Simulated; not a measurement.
# InAgTe2 (I-42d): the PBE gap against the k mesh of the density

How far can the k mesh of the density be lowered for the gap of InAgTe2 (I-42d)?

Program: an electronic-structure code. Level of theory: DFT, PBE, plane waves, PAW. Results are calculated unless marked as measured.

This is a report of a sequence of runs, with most program output left out.

### 1. Starting point

Symmetry: I-42d, No. 122, tetragonal system. The conventional cell has a = 6.467 Å, b = 6.467 Å, c = 12.633 Å, α = 90.00°, β = 90.00°, γ = 90.00°. Nearest to In lie 4 Te at 2.80 Å. Nearest to Ag lie 4 Te at 2.75 Å. Te has 2 Ag at 2.75 Å and 2 In at 2.80 Å nearest. Farther neighbours and most contacts between anions are not listed.

Geometry: measured cell, ions relaxed with PBE. The runs that relaxed it are not among those shown. Spin-orbit coupling is left out unless a step names it. The default PAW set here is soft_2. Its files were made with PBE.

### 2. k mesh of the density: 2×2×2

Contents of input.yaml:

```yaml
crystal:
  lattice:
    - [-3.2336, 3.2336, 6.31655]
    - [3.2336, -3.2336, 6.31655]
    - [3.2336, 3.2336, -6.31655]
  atoms:
    - { symbol: In, position: [0.5, 0.5, 0.0] }
    - { symbol: In, position: [0.25, 0.75, 0.5] }
    - { symbol: Ag, position: [0.0, 0.0, 0.0] }
    - { symbol: Ag, position: [0.75, 0.25, 0.5] }
    - { symbol: Te, position: [0.375, 0.3681084196, 0.4931084196] }
    - { symbol: Te, position: [0.6318915804, 0.125, 1.0068915804] }
    - { symbol: Te, position: [0.875, 0.8818915804, 0.5068915804] }
    - { symbol: Te, position: [0.1181084196, 0.625, -0.0068915804] }
kpoints:
  mp_grid: { grid: [2, 2, 2] }
  band_path:
    path:
      - [0.0, 0.0, 0.0]
      - [0.0, 0.0, 0.5]
      - [0.25, 0.25, 0.25]
      - [0.0, 0.5, 0.0]
      - [0.5, 0.5, -0.5]
      - [0.31551681, 0.68448319, -0.31551681]
      - [-0.31551681, 0.31551681, 0.31551681]
      - [-0.13103361, 0.13103361, 0.5]
    npoints: 1
hamiltonian:
  xc: pbe
scf:
  occupations: { method: fixed }
  n_extra_bands: 6
output:
  eigenvalues: true
```

Command:

```console
dft run input.yaml --threads 24 --pin off --max-ram 82944MiB --backend cuda --events-out ev --progress --plain --runs-dir out --devices 1 --max-vram 78GiB
```

The job ended after 1.8 s (1 × NVIDIA GB200 (shared by 2 runs) with 24 threads of Arm Neoverse V2, shared host; peak memory 1.1 GiB; 2.7 s of CPU time).

This step gave:

* gap: 0.1553 eV
* valence top at: Γ
* conduction bottom at: Γ
* least direct gap: 0.1553 eV

The gap is direct, at Γ.

### 3. k mesh of the density: 4×4×4

input.yaml: that of step 2 with these lines changed.

```diff
@@ -15,3 +15,3 @@
 kpoints:
-  mp_grid: { grid: [2, 2, 2] }
+  mp_grid: { grid: [4, 4, 4] }
   band_path:
```

Wall time 2.2 s (1 × NVIDIA GB200 (shared by 2 runs) with 24 threads); peak memory 1 GiB.

This step gave:

| Item | Value |
| --- | --- |
| gap | 0.1673 eV |
| valence top at | Γ |
| conduction bottom at | Γ |
| least direct gap | 0.1673 eV |

The gap is 0.167 eV, +0.012 eV from the run before at this level.

### 4. k mesh of the density: 6×6×6 (the default)

input.yaml, the sections that differ from step 3:

```yaml
kpoints:
  mp_grid: { grid: [6, 6, 6] }
  band_path:
    path:
      - [[0.0, 0.0, 0.0], [0.0, 0.0, 0.5], [0.25, 0.25, 0.25], [0.0, 0.5, 0.0], [0.0, 0.0, 0.0], [0.5, 0.5, -0.5], [0.31551681, 0.68448319, -0.31551681]]
      - [[-0.31551681, 0.31551681, 0.31551681], [0.0, 0.0, 0.0]]
      - [[0.0, 0.0, 0.5], [-0.13103361, 0.13103361, 0.5]]
      - [[0.5, 0.5, -0.13103361], [0.5, 0.5, -0.5]]
    npoints: 10
scf:
  occupations: { method: fermi_dirac, width: 0.02 }
  n_extra_bands: 6
# crystal, hamiltonian, output: as in step 3
```

Run time: 6.3 s. Hardware: 1 × NVIDIA GB200 (shared by 2 runs) with 24 threads; peak memory 1.1 GiB; 8.1 s of CPU time.

Numbers from this step:

| Item | Value |
| --- | --- |
| gap | 0.1683 eV |
| valence top at | Γ |
| conduction bottom at | Γ |
| least direct gap | 0.1683 eV |

The gap is 0.168 eV, +0.001 eV from the run before at this level.

### 5. k mesh of the density: 8×8×8

input.yaml, the sections that differ from step 4:

```yaml
kpoints:
  mp_grid: { grid: [8, 8, 8] }
  band_path:
    path:
      - [0.0, 0.0, 0.0]
      - [0.0, 0.0, 0.5]
      - [0.25, 0.25, 0.25]
      - [0.0, 0.5, 0.0]
      - [0.5, 0.5, -0.5]
      - [0.31551681, 0.68448319, -0.31551681]
      - [-0.31551681, 0.31551681, 0.31551681]
      - [-0.13103361, 0.13103361, 0.5]
    npoints: 1
scf:
  occupations: { method: fixed }
  n_extra_bands: 6
# crystal, hamiltonian, output: as in step 4
```

It took 2.7 s on 1 × NVIDIA GB200 (shared by 2 runs) with 24 threads; peak memory 1.1 GiB.

This step gave:

| Item | Value |
| --- | --- |
| gap | 0.1685 eV |
| valence top at | Γ |
| conduction bottom at | Γ |
| least direct gap | 0.1685 eV |

The gap is 0.169 eV, as in the run before at this level.

### 6. The series

Differences are against the last row; a negative gap means that bands overlap, and a run with a band path holds that path's time. Times are wall times on 1 × NVIDIA GB200 (shared by 2 runs) with 24 threads of Arm Neoverse V2, shared host, good to a factor of about two.

```tsv
k mesh of the density	gap (eV)	direct gap (eV)	gap error (eV)	energy error (meV/atom)	irreducible k	time
2×2×2	0.155	0.155	−0.013	+31.5	4	1.8 s
4×4×4	0.167	0.167	−0.001	+1.3	13	2.2 s
6×6×6	0.168	0.168	−0.0002	+0.1	30	6.3 s
8×8×8	0.169	0.169	+0.000	+0.0	59	2.7 s
```

### 7. Results

| Item | Value |
| --- | --- |
| 2×2×2 | 0.155 eV |
| 4×4×4 | 0.167 eV |
| 6×6×6 | 0.168 eV |
| 8×8×8 | 0.169 eV |

What this shows: The gap holds to 0.02 eV from 2×2×2 on, the cheapest setting tried. At 2×2×2 the gap is off by −0.013 eV and the energy by +31 meV/atom. The gap is read over the mesh and added points near the edges, so meshes differ mainly through the density and, for a hybrid, the exchange operator.

[Paths, hosts, dates, memory and timing lines, banners, echoed tables and standing remarks are left out of the program output.]

[Logs are printed without paths, hosts, clocks, repeated set-up lines and the standing remarks that a program may print on its own settings, such as how far it seeks lower states.]

[Runs of the session that timed out or met a known fault of the program may be left out.]

[Cells called generated may have been cut or substituted from an entry of the Crystallography Open Database or the Materials Project.]

[Hosts, paths, dates, database ids (printed as entryN), source tags and the programs' standing remarks are cut or masked in the printed files.]
